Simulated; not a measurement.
# MgO (Periclase, Fm-3m): modes against biaxial strain in the (111) plane, part 2 of 3

Wanted: the shifts of the zone-centre modes of MgO (Periclase, Fm-3m) with strain.

DFT LDA, scalar-relativistic, plane waves, PAW; PAW set soft_1.

So far. Step 3 (Tight relaxation): The forces vanish by symmetry and the pressure is -0.010 GPa, within the tolerances set. The cell now holds 9.00 Å³/atom.

The database entry behind the starting cell differs from later determinations by our own check (about 0.1 % long), so it need not match the best structure at ambient conditions.

## (4) Zone-centre response at rest

The modes at rest are the reference of the series, and the response to a field gives the dielectric tensor and the Born charges.

input.yaml

```yaml
crystal:
  lattice:
    - [0.0, 2.0803230023, 2.0803230023]
    - [2.0803230023, 0.0, 2.0803230023]
    - [2.0803230023, 2.0803230023, 0.0]
  atoms:
    - { symbol: O, position: [0.5, 0.5, 0.5] }
    - { symbol: Mg, position: [0.0, 0.0, 0.0] }
kpoints:
  mp_grid: { grid: [12, 12, 12] }
hamiltonian:
  xc: lda
  pseudopotentials: { kind: paw, paw: { folder: soft_1 }, xc_functional: pbe }
scf:
  occupations: { method: fixed }
output:
  eigenvalues: true
phonons:
  method: dfpt
  dielectric: true
  rigid_motions: translations
```

The run is started by

```sh
$ dft run input.yaml --threads 4 --pin off --max-ram 10240MiB --backend cpu --events-out ev --progress --plain --runs-dir out
```

Numbers of over 12 decimals in the logs are rounded to 6 here.

Log:

```text
[...]
Crystal: 2 atoms, lattice volume = 18.006 Å³
Basis set: ecut = 420 eV, 339 PW (Γ), exchange–correlation on 40×40×40 points (8 copies of the dense FFT grid, shifted against one another)
Bands: 12, of which v1, the nominal top of the filled ones, is band 8 counted from 1 (7 counted from 0)
Symmetry: 48 space group operations
k-points: 163 of 1728 (irreducible under 8 space group operations, time reversal used)
[...]
SCF iter   1: F=—  HF=-2460.106143 eV  |F-HF|=—  |Δ(HF+E_count)|=         —  Δρ=6.81e-2  dr2=4.35e-1  ethr=3.10e-3  ⟨swp⟩=4.5  Hψ=10487  notcnv=0  defer=200
[...]
SCF iter   8: F=-2460.062320 eV  HF=-2460.062320 eV  |F-HF|=2.27e-11  |Δ(HF+E_count)|=  3.53e-10  Δρ=4.63e-7  dr2=2.13e-11  ethr=1.00e-12  ⟨swp⟩=7.1  Hψ=10568  notcnv=0
SCF 1 converged in 8 iterations: F = -2460.062320 eV  dr2 = 2.13e-11
[...]
NSCF: frozen V_eff on 1 k-points
DFPT response loops at Γ: preconditioner auto → none (the input reference at scf.mixing.eps_inf says where Resta's filter doesn't serve); β = 0.50; Broyden in place of MSR1
SCF converged after 8 iterations
Free energy (F): -2460.062320 eV
[...]
Internal energy: -2460.062320 eV  (E = F + TS)
E sigma→0 (E₀):  -2460.062320 eV
Fermi energy:    8.145259 eV
[...]
--- Band table (eV; the first three rows and the last of 163) ---
  k-point 0: bands = [... 4 lower, -9.0479, 8.1453, 8.1453, 8.1453, 13.1742, 23.8869, 23.8869, 23.8869]
  k-point 1: bands = [... 4 lower, -8.9631, 7.6668, 8.0943, 8.0943, 13.6220, 22.9365, 24.0645, 24.0645]
  k-point 2: bands = [... 4 lower, -8.7228, 6.5945, 7.9581, 7.9581, 14.5718, 21.5822, 24.4898, 24.4898]
  k-point 162: bands = [... 4 lower, -7.2430, 5.0450, 5.0450, 6.2762, 19.8489, 19.8489, 20.4674, 23.8945]
--- Phonons (Γ-DFPT): 2 representative perturbations + reference, on 163 of 1728 k-points (Σ response iterations 6) ---
  k mesh reduced under 8 symmetry operations, with k and −k counted as one. Each operation leaves every solved perturbation unchanged. A smaller set is not considered because the run solves the response to a homogeneous field
  ASR residual: 2.349e-4 → 0.000e0 eV/Å²; symmetrization residual: 5.976e-7 eV/Å²
  ASR residual per site (eV/Å²): 2.35e-4 2.10e-4
  Γ frequencies (cm⁻¹): 0.00 0.00 0.00 407.06 407.06 407.06
  ε∞ (high-frequency dielectric tensor):
        3.183035     0.000000     0.000000
        0.000000     3.183035    -0.000000
        0.000000     0.000000     3.183035
  ε⁰ (static dielectric tensor: ions relaxed, cell fixed):
        9.804076    -0.000000     0.000000
       -0.000000     9.804076    -0.000000
        0.000000    -0.000000     9.804076
  ε⁰ − ε∞ (ionic part):
        6.621041    -0.000000     0.000000
       -0.000000     6.621041    -0.000000
        0.000000    -0.000000     6.621041
  softest optical mode at Γ: 407.06 cm⁻¹; the repairs (sum rule, projections) moved no ω² at Γ by more than (2.01 cm⁻¹)²
  Born effective charges Z* (e; rows j = field, columns β = displacement):
    site 0:
        -1.96809    0.00000   -0.00000
         0.00000   -1.96809   -0.00000
         0.00000    0.00000   -1.96809
    site 1:
         1.96809   -0.00000    0.00000
         0.00000    1.96809    0.00000
         0.00000   -0.00000    1.96809
  Z* charge neutrality: 1.164e-5 e pre-enforcement
  k-mesh period / interband length: 35.3 Å / 1.40 Å = 25.24 at k = (0.0000, 0.0000, 0.0000), direct gap 5.029 eV — 14 or more, which is no proof of convergence
  optical modes at Γ without the LO–TO term, one row a degenerate level:
      ω (cm⁻¹)  modes    IR ((D/Å)²/amu)
        407.06      3            27.7864
  optical modes at Γ + LO–TO along q̂ = [1.0000, 0.0000, 0.0000]:
      ω (cm⁻¹)  modes    IR ((D/Å)²/amu)
        407.06      2            18.5243
        714.40      1             9.2621
  optical modes at Γ + LO–TO along q̂ = [0.0000, 1.0000, 0.0000]:
      ω (cm⁻¹)  modes    IR ((D/Å)²/amu)
        407.06      2            18.5243
        714.40      1             9.2621
  optical modes at Γ + LO–TO along q̂ = [0.0000, 0.0000, 1.0000]:
      ω (cm⁻¹)  modes    IR ((D/Å)²/amu)
        407.06      2            18.5243
        714.40      1             9.2621
```

Run time: 3.4 s. Hardware: 4 threads of Arm Neoverse V2, shared host; peak memory 0.32 GiB.

Reading the cycles: dr2 is the Hartree energy of the density residual (eV), the measure of convergence; HF is the Harris–Foulkes estimate of the energy, which meets the free energy F at convergence.

Numbers from this step:

* sum-rule residual before enforcement: 2.35e-4 eV/Å²
* miss of the charge sum rule: 1.16e-5 e
* point group: m-3m
* highest optical mode at the zone centre (no LO-TO term): 407.1 cm⁻¹
* lowest optical zone-centre mode: 407.1 cm⁻¹
* mean high-frequency dielectric constant: 3.183
* largest Born charge (third of the trace): -1.968 e
* mean static dielectric constant: 9.804
* top of the zone-centre spectrum with the field: 714.4 cm⁻¹

Without the LO-TO term. Patterns of degenerate modes are one choice out of their space. The modes at Γ (shares of kinetic energy by element, %):

```tsv
mode	frequency (cm⁻¹)	symmetry	O %	Mg %
1	0.0	acoustic	40	60
2	0.0	acoustic	40	60
3	0.0	acoustic	40	60
4	407.1	T1u	60	40
5	407.1	T1u	60	40
6	407.1	T1u	60	40
```

Displacements in mode 6 (407.1 cm⁻¹), the largest set to 1:
```
O1   0.00  0.00  1.00
Mg2  0.00  0.00 -0.66
```

Optical modes at the zone centre, without and with the macroscopic field of the longitudinal modes; each column is sorted by frequency, so a row need not hold one and the same mode. Modes with and without the field, by row:

```tsv
rank among optical modes	no field (cm⁻¹)	q along (1, 0, 0) (cm⁻¹)
1	407.1	407.1
2	407.1	407.1
3	407.1	714.4
```

Born charge (rows field, columns displacement) (e), principal values of the symmetric part by kind of site:

```tsv
atom	atoms with these values	low	middle	high	mean
O1	1	-1.97	-1.97	-1.97	-1.97
Mg2	1	1.97	1.97	1.97	1.97
```

In full for Mg2:

```
1.97 0.00 0.00
0.00 1.97 0.00
0.00 0.00 1.97
```

High-frequency dielectric tensor:

```
3.18 0.00 0.00
0.00 3.18 0.00
0.00 0.00 3.18
```

Static dielectric tensor (ions relaxed, fixed cell):

```
9.80 0.00 0.00
0.00 9.80 0.00
0.00 0.00 9.80
```

Transverse modes. Infrared lines, with heights relative to the strongest:

```tsv
position (cm⁻¹)	label	relative intensity
407	T1u	100
```

Before it was imposed, the acoustic sum rule was missed by 2.3e-4 eV/Å² and the charge sum rule by 1.2e-5 e. Small misses are needed for a sound result but don't prove that mesh and cutoff are converged. The lowest optical mode is real, 407 cm⁻¹.

## (5) A member of the series: biaxial strain of +4 % in the (111) plane

The cell takes a biaxial strain of +4 % in the (111) plane. The strained lengths are held, while the rest of the cell and the atoms relax.

input.yaml, the sections that differ from step 4:

```yaml
crystal:
  lattice:
    - [-0.0711874438, 2.0923484787, 2.0923484787]
    - [2.0923484787, -0.0711874438, 2.0923484787]
    - [2.0923484787, 2.0923484787, -0.0711874438]
  atoms:
    - { symbol: O, position: [0.5, 0.5, 0.5] }
    - { symbol: Mg, position: [0.0, 0.0, 0.0] }
  conventional_axes: [[-1, 1, 0], [0, -1, 1], [1, 1, 1]]
output:
  forces: true
  stress: true
  eigenvalues: true
relax:
  adjacent_minimum: "off"
  f_tol: 0.001
  max_steps: 60
  cell: { stress_tol: 0.01, fix: [a, b, gamma] }
# kpoints, hamiltonian, scf: as in step 4
# phonons: removed
```

Log:

```text
[...]
Crystal: 2 atoms, lattice volume = 19.255 Å³
Basis set: ecut = 420 eV, 367 PW (Γ)
Bands: 12, of which v1, the nominal top of the filled ones, is band 8 counted from 1 (7 counted from 0)
Symmetry: 12 space group operations
[...]
k-points: 189 of 1728
[...]
k-point 188: bands = [... 4 lower, -8.0383, 2.9996, 6.5192, 6.5192, 14.6168, 20.0380, 22.3657, 22.3657]
--- Relaxed structure (4 steps of the walk, 4 accepted, 2 SCFs on fresh bases) ---
[...]
cell:  # Å, volume = 19.1798 Å³
    - [-0.076536, 2.087000, 2.087000]
    - [2.087000, -0.076536, 2.087000]
    - [2.087000, 2.087000, -0.076536]
  atoms:
    - { symbol: O, position: [0.5, 0.5, 0.500000] }
    - { symbol: Mg, position: [0, 0, 0] }
[key lines of the parts left out:]
SCF converged after 5 iterations
Free energy (F): -2459.993560 eV
Fermi energy:    7.623837 eV
P = ⅓ Tr σ = -9.5049 GPa (-95.049 kbar)
```

Wall time 3.6 s (4 threads); peak memory 0.26 GiB; 13 s of CPU time.

Step by step:

```tsv
step	energy less that of the first step (eV)	largest force component (eV/Å)	pressure (GPa)	volume (Å³)
1	0.0000	0.0000	-10.02	19.25
2	-0.0004	0.0000	-9.66	19.20
3	-0.0005	0.0000	-9.50	19.18
4*	-0.0003	0.0000	-9.52	19.18
5	-0.0003	0.0000	-9.50	19.18
6*	-0.0003	0.0000	-9.50	19.18
```

Relaxation steps marked * repeat the geometry before them on a plane-wave basis chosen anew for their cell, so energy and pressure can jump there.

The run keeps the 12 symmetry operations that it works with, so distortions that break them were not tested.

```tsv
conventional cell, symmetrised	before	after	change
a (Å)	3.060	3.060	-0.0 %
b (Å)	3.060	3.060	-0.0 %
c (Å)	7.125	7.097	-0.4 %
volume (Å³/atom)	9.63	9.59	-0.4 %
```

The relaxed structure:

```cif
data_structure
_symmetry_space_group_name_H-M 'P 1'
_symmetry_Int_Tables_number 1
_cell_length_a 2.9525
_cell_length_b 2.9525
_cell_length_c 2.9525
_cell_angle_alpha 62.418
_cell_angle_beta 62.418
_cell_angle_gamma 62.418
_cell_volume 19.18
loop_
_atom_site_label
_atom_site_type_symbol
_atom_site_fract_x
_atom_site_fract_y
_atom_site_fract_z
_atom_site_occupancy
O1 O 0.50000 0.50000 0.50000 1
Mg2 Mg 0.00000 0.00000 0.00000 1
```

Numbers from this step:

```yaml
pressure: -9.505 GPa
gap_on_the_k_mesh: 4.116 eV
volume_per_atom: 9.590 Å³
```

The forces vanish by symmetry.

The cell shrank by 0.4 % in volume.

## (6) Modes of this member: biaxial strain of +4 % in the (111) plane

The zone-centre modes follow for biaxial strain of +4 % in the (111) plane, with the response to a field.

input.yaml, the sections that differ from step 5:

```yaml
crystal:
  lattice:
    - [-0.076536158, 2.0869997645, 2.0869997645]
    - [2.0869997645, -0.076536158, 2.0869997645]
    - [2.0869997645, 2.0869997645, -0.076536158]
  atoms:
    - { symbol: O, position: [0.5, 0.5, 0.5] }
    - { symbol: Mg, position: [0.0, 0.0, 0.0] }
output:
  eigenvalues: true
phonons:
  method: dfpt
  dielectric: true
  rigid_motions: translations
# kpoints, hamiltonian, scf: as in step 5
# relax: removed
```

Log:

```text
[...]
Crystal: 2 atoms, lattice volume = 19.180 Å³
Basis set: ecut = 420 eV, 367 PW (Γ), exchange–correlation on 40×40×40 points (8 copies of the dense FFT grid, shifted against one another)
Bands: 12, of which v1, the nominal top of the filled ones, is band 8 counted from 1 (7 counted from 0)
Symmetry: 12 space group operations
k-points: 476 of 1728 (irreducible under 2 space group operations, time reversal used)
[...]
SCF iter   1: F=—  HF=-2460.047794 eV  |F-HF|=—  |Δ(HF+E_count)|=         —  Δρ=6.87e-2  dr2=4.62e-1  ethr=3.10e-3  ⟨swp⟩=4.5  Hψ=30634  notcnv=0  defer=637
[...]
SCF iter   8: F=-2459.993562 eV  HF=-2459.993562 eV  |F-HF|=4.55e-13  |Δ(HF+E_count)|=  1.54e-10  Δρ=5.83e-8  dr2=4.41e-13  ethr=1.00e-12  ⟨swp⟩=7.0  Hψ=30319  notcnv=0
SCF 1 converged in 8 iterations: F = -2459.993562 eV  dr2 = 4.41e-13
[...]
SCF converged after 8 iterations
Free energy (F): -2459.993562 eV
[...]
Internal energy: -2459.993562 eV  (E = F + TS)
E sigma→0 (E₀):  -2459.993562 eV
Fermi energy:    7.623836 eV
[...]
--- Band table (eV; the first three rows and the last of 476) ---
  k-point 0: bands = [... 4 lower, -9.4922, 7.2500, 7.2500, 7.6238, 11.7403, 22.2532, 22.2532, 23.8970]
  k-point 1: bands = [... 4 lower, -9.4185, 6.8067, 7.2100, 7.5504, 12.1933, 21.5145, 22.4254, 23.9225]
  k-point 2: bands = [... 4 lower, -9.2103, 5.7880, 7.1022, 7.4186, 13.1501, 20.2937, 22.8582, 24.1774]
  k-point 475: bands = [... 4 lower, -8.0383, 2.9996, 6.5192, 6.5192, 14.6168, 20.0380, 22.3657, 22.3657]
[...]
ASR residual: 6.249e-5 → 0.000e0 eV/Å²; symmetrization residual: 7.489e-7 eV/Å²
  ASR residual per site (eV/Å²): 1.36e-5 6.25e-5
  Γ frequencies (cm⁻¹): 0.00 0.00 0.00 343.63 345.34 345.34
  ε∞ (high-frequency dielectric tensor):
        3.268862    -0.025270    -0.025270
       -0.025270     3.268862    -0.025270
       -0.025270    -0.025270     3.268862
  ε⁰ (static dielectric tensor: ions relaxed, cell fixed):
       12.194126    -0.123297    -0.123297
       -0.123297    12.194126    -0.123297
       -0.123297    -0.123297    12.194126
  ε⁰ − ε∞ (ionic part):
        8.925263    -0.098027    -0.098027
       -0.098027     8.925263    -0.098027
       -0.098027    -0.098027     8.925263
[...]
Born effective charges Z* (e; rows j = field, columns β = displacement):
    site 0:
        -1.99739    0.01427    0.01427
         0.01427   -1.99739    0.01427
         0.01427    0.01427   -1.99739
    site 1:
         1.99739   -0.01427   -0.01427
        -0.01427    1.99739   -0.01427
        -0.01427   -0.01427    1.99739
  Z* charge neutrality: 4.971e-6 e pre-enforcement
[...]
optical modes at Γ without the LO–TO term, one row a degenerate level:
      ω (cm⁻¹)  modes    IR ((D/Å)²/amu)
        343.63      1             9.2693
        345.34      2            19.3537
  optical modes at Γ + LO–TO along q̂ = [1.0000, 0.0000, 0.0000]:
      ω (cm⁻¹)  modes    IR ((D/Å)²/amu)
        344.18      1             9.4007
        345.34      1             9.6768
        665.92      1             9.5455
  optical modes at Γ + LO–TO along q̂ = [0.0000, 1.0000, 0.0000]:
      ω (cm⁻¹)  modes    IR ((D/Å)²/amu)
        344.18      1             9.4007
        345.34      1             9.6768
        665.92      1             9.5455
  optical modes at Γ + LO–TO along q̂ = [0.0000, 0.0000, 1.0000]:
      ω (cm⁻¹)  modes    IR ((D/Å)²/amu)
        344.18      1             9.4007
        345.34      1             9.6768
        665.92      1             9.5455
```

Run time: 8.6 s. Hardware: 4 threads; peak memory 0.51 GiB; 31 s of CPU time.

Numbers from this step:

- sum-rule residual before enforcement: 6.25e-5 eV/Å²
- miss of the charge sum rule: 4.97e-6 e
- point group: -3m
- highest optical mode at the zone centre (no LO-TO term): 345.3 cm⁻¹
- lowest optical zone-centre mode: 343.6 cm⁻¹
- mean high-frequency dielectric constant: 3.269
- largest Born charge (third of the trace): -1.997 e
- mean static dielectric constant: 12.19
- top of the zone-centre spectrum with the field: 665.9 cm⁻¹

Without the LO-TO term. Patterns of degenerate modes are one choice out of their space. The modes at Γ (shares of kinetic energy by element, %):

```tsv
mode	frequency (cm⁻¹)	symmetry	O %	Mg %
1	0.0	acoustic	40	60
2	0.0	acoustic	40	60
3	0.0	acoustic	40	60
4	343.6	A2u	60	40
5	345.3	Eu	60	40
6	345.3	Eu	60	40
```

Transverse modes. Infrared lines, with heights relative to the strongest:

```tsv
position (cm⁻¹)	label	relative intensity
344	A2u	48
345	Eu	100
```

Without the LO-TO term the lowest optical mode is real, 344 cm⁻¹, and the highest lies at 345.3 cm⁻¹.

For the highest optical mode at the zone centre (no LO-TO term), step 4 gave 407 cm⁻¹; this run, with strain 4 %, gives 345 cm⁻¹ (-15 %).

## (7) Relaxation of a member: biaxial strain of -4 % in the (111) plane

The cell takes a biaxial strain of -4 % in the (111) plane. The strained lengths are held, while the rest of the cell and the atoms relax.

input.yaml, the sections that differ from step 6:

```yaml
crystal:
  lattice:
    - [0.0709648773, 2.0680749596, 2.0680749596]
    - [2.0680749596, 0.0709648773, 2.0680749596]
    - [2.0680749596, 2.0680749596, 0.0709648773]
  atoms:
    - { symbol: O, position: [0.5, 0.5, 0.5] }
    - { symbol: Mg, position: [0.0, 0.0, 0.0] }
  conventional_axes: [[-1, 1, 0], [0, -1, 1], [1, 1, 1]]
output:
  forces: true
  stress: true
  eigenvalues: true
relax:
  adjacent_minimum: "off"
  f_tol: 0.001
  max_steps: 60
  cell: { stress_tol: 0.01, fix: [a, b, gamma] }
# kpoints, hamiltonian, scf: as in step 6
# phonons: removed
```

Log:

```text
[...]
Crystal: 2 atoms, lattice volume = 16.780 Å³
Basis set: ecut = 420 eV, 333 PW (Γ)
Bands: 12, of which v1, the nominal top of the filled ones, is band 8 counted from 1 (7 counted from 0)
Symmetry: 12 space group operations
[...]
k-points: 189 of 1728
[...]
k-point 188: bands = [... 4 lower, -6.9933, 3.6770, 8.5460, 8.5460, 17.9092, 21.9748, 26.9824, 26.9824]
--- Relaxed structure (4 steps of the walk, 4 accepted, 2 SCFs on fresh bases) ---
[...]
cell:  # Å, volume = 16.8422 Å³
    - [0.076175, 2.073285, 2.073285]
    - [2.073285, 0.076175, 2.073285]
    - [2.073285, 2.073285, 0.076175]
  atoms:
    - { symbol: O, position: [0.500000, 0.500000, 0.500000] }
    - { symbol: Mg, position: [0, 0, 0] }
[key lines of the parts left out:]
SCF converged after 5 iterations
Free energy (F): -2459.979496 eV
Fermi energy:    9.214844 eV
P = ⅓ Tr σ = 13.2248 GPa (132.248 kbar)
```

The job ended after 3.4 s (4 threads; peak memory 0.25 GiB).

(Continued in part 3 of 3.)

[Logs are printed without paths, hosts, clocks, repeated set-up lines and the standing remarks that a program may print on its own settings, such as how far it seeks lower states.]

[Hosts, paths, dates, database ids (printed as entryN), source tags and the programs' standing remarks are cut or masked in the printed files.]
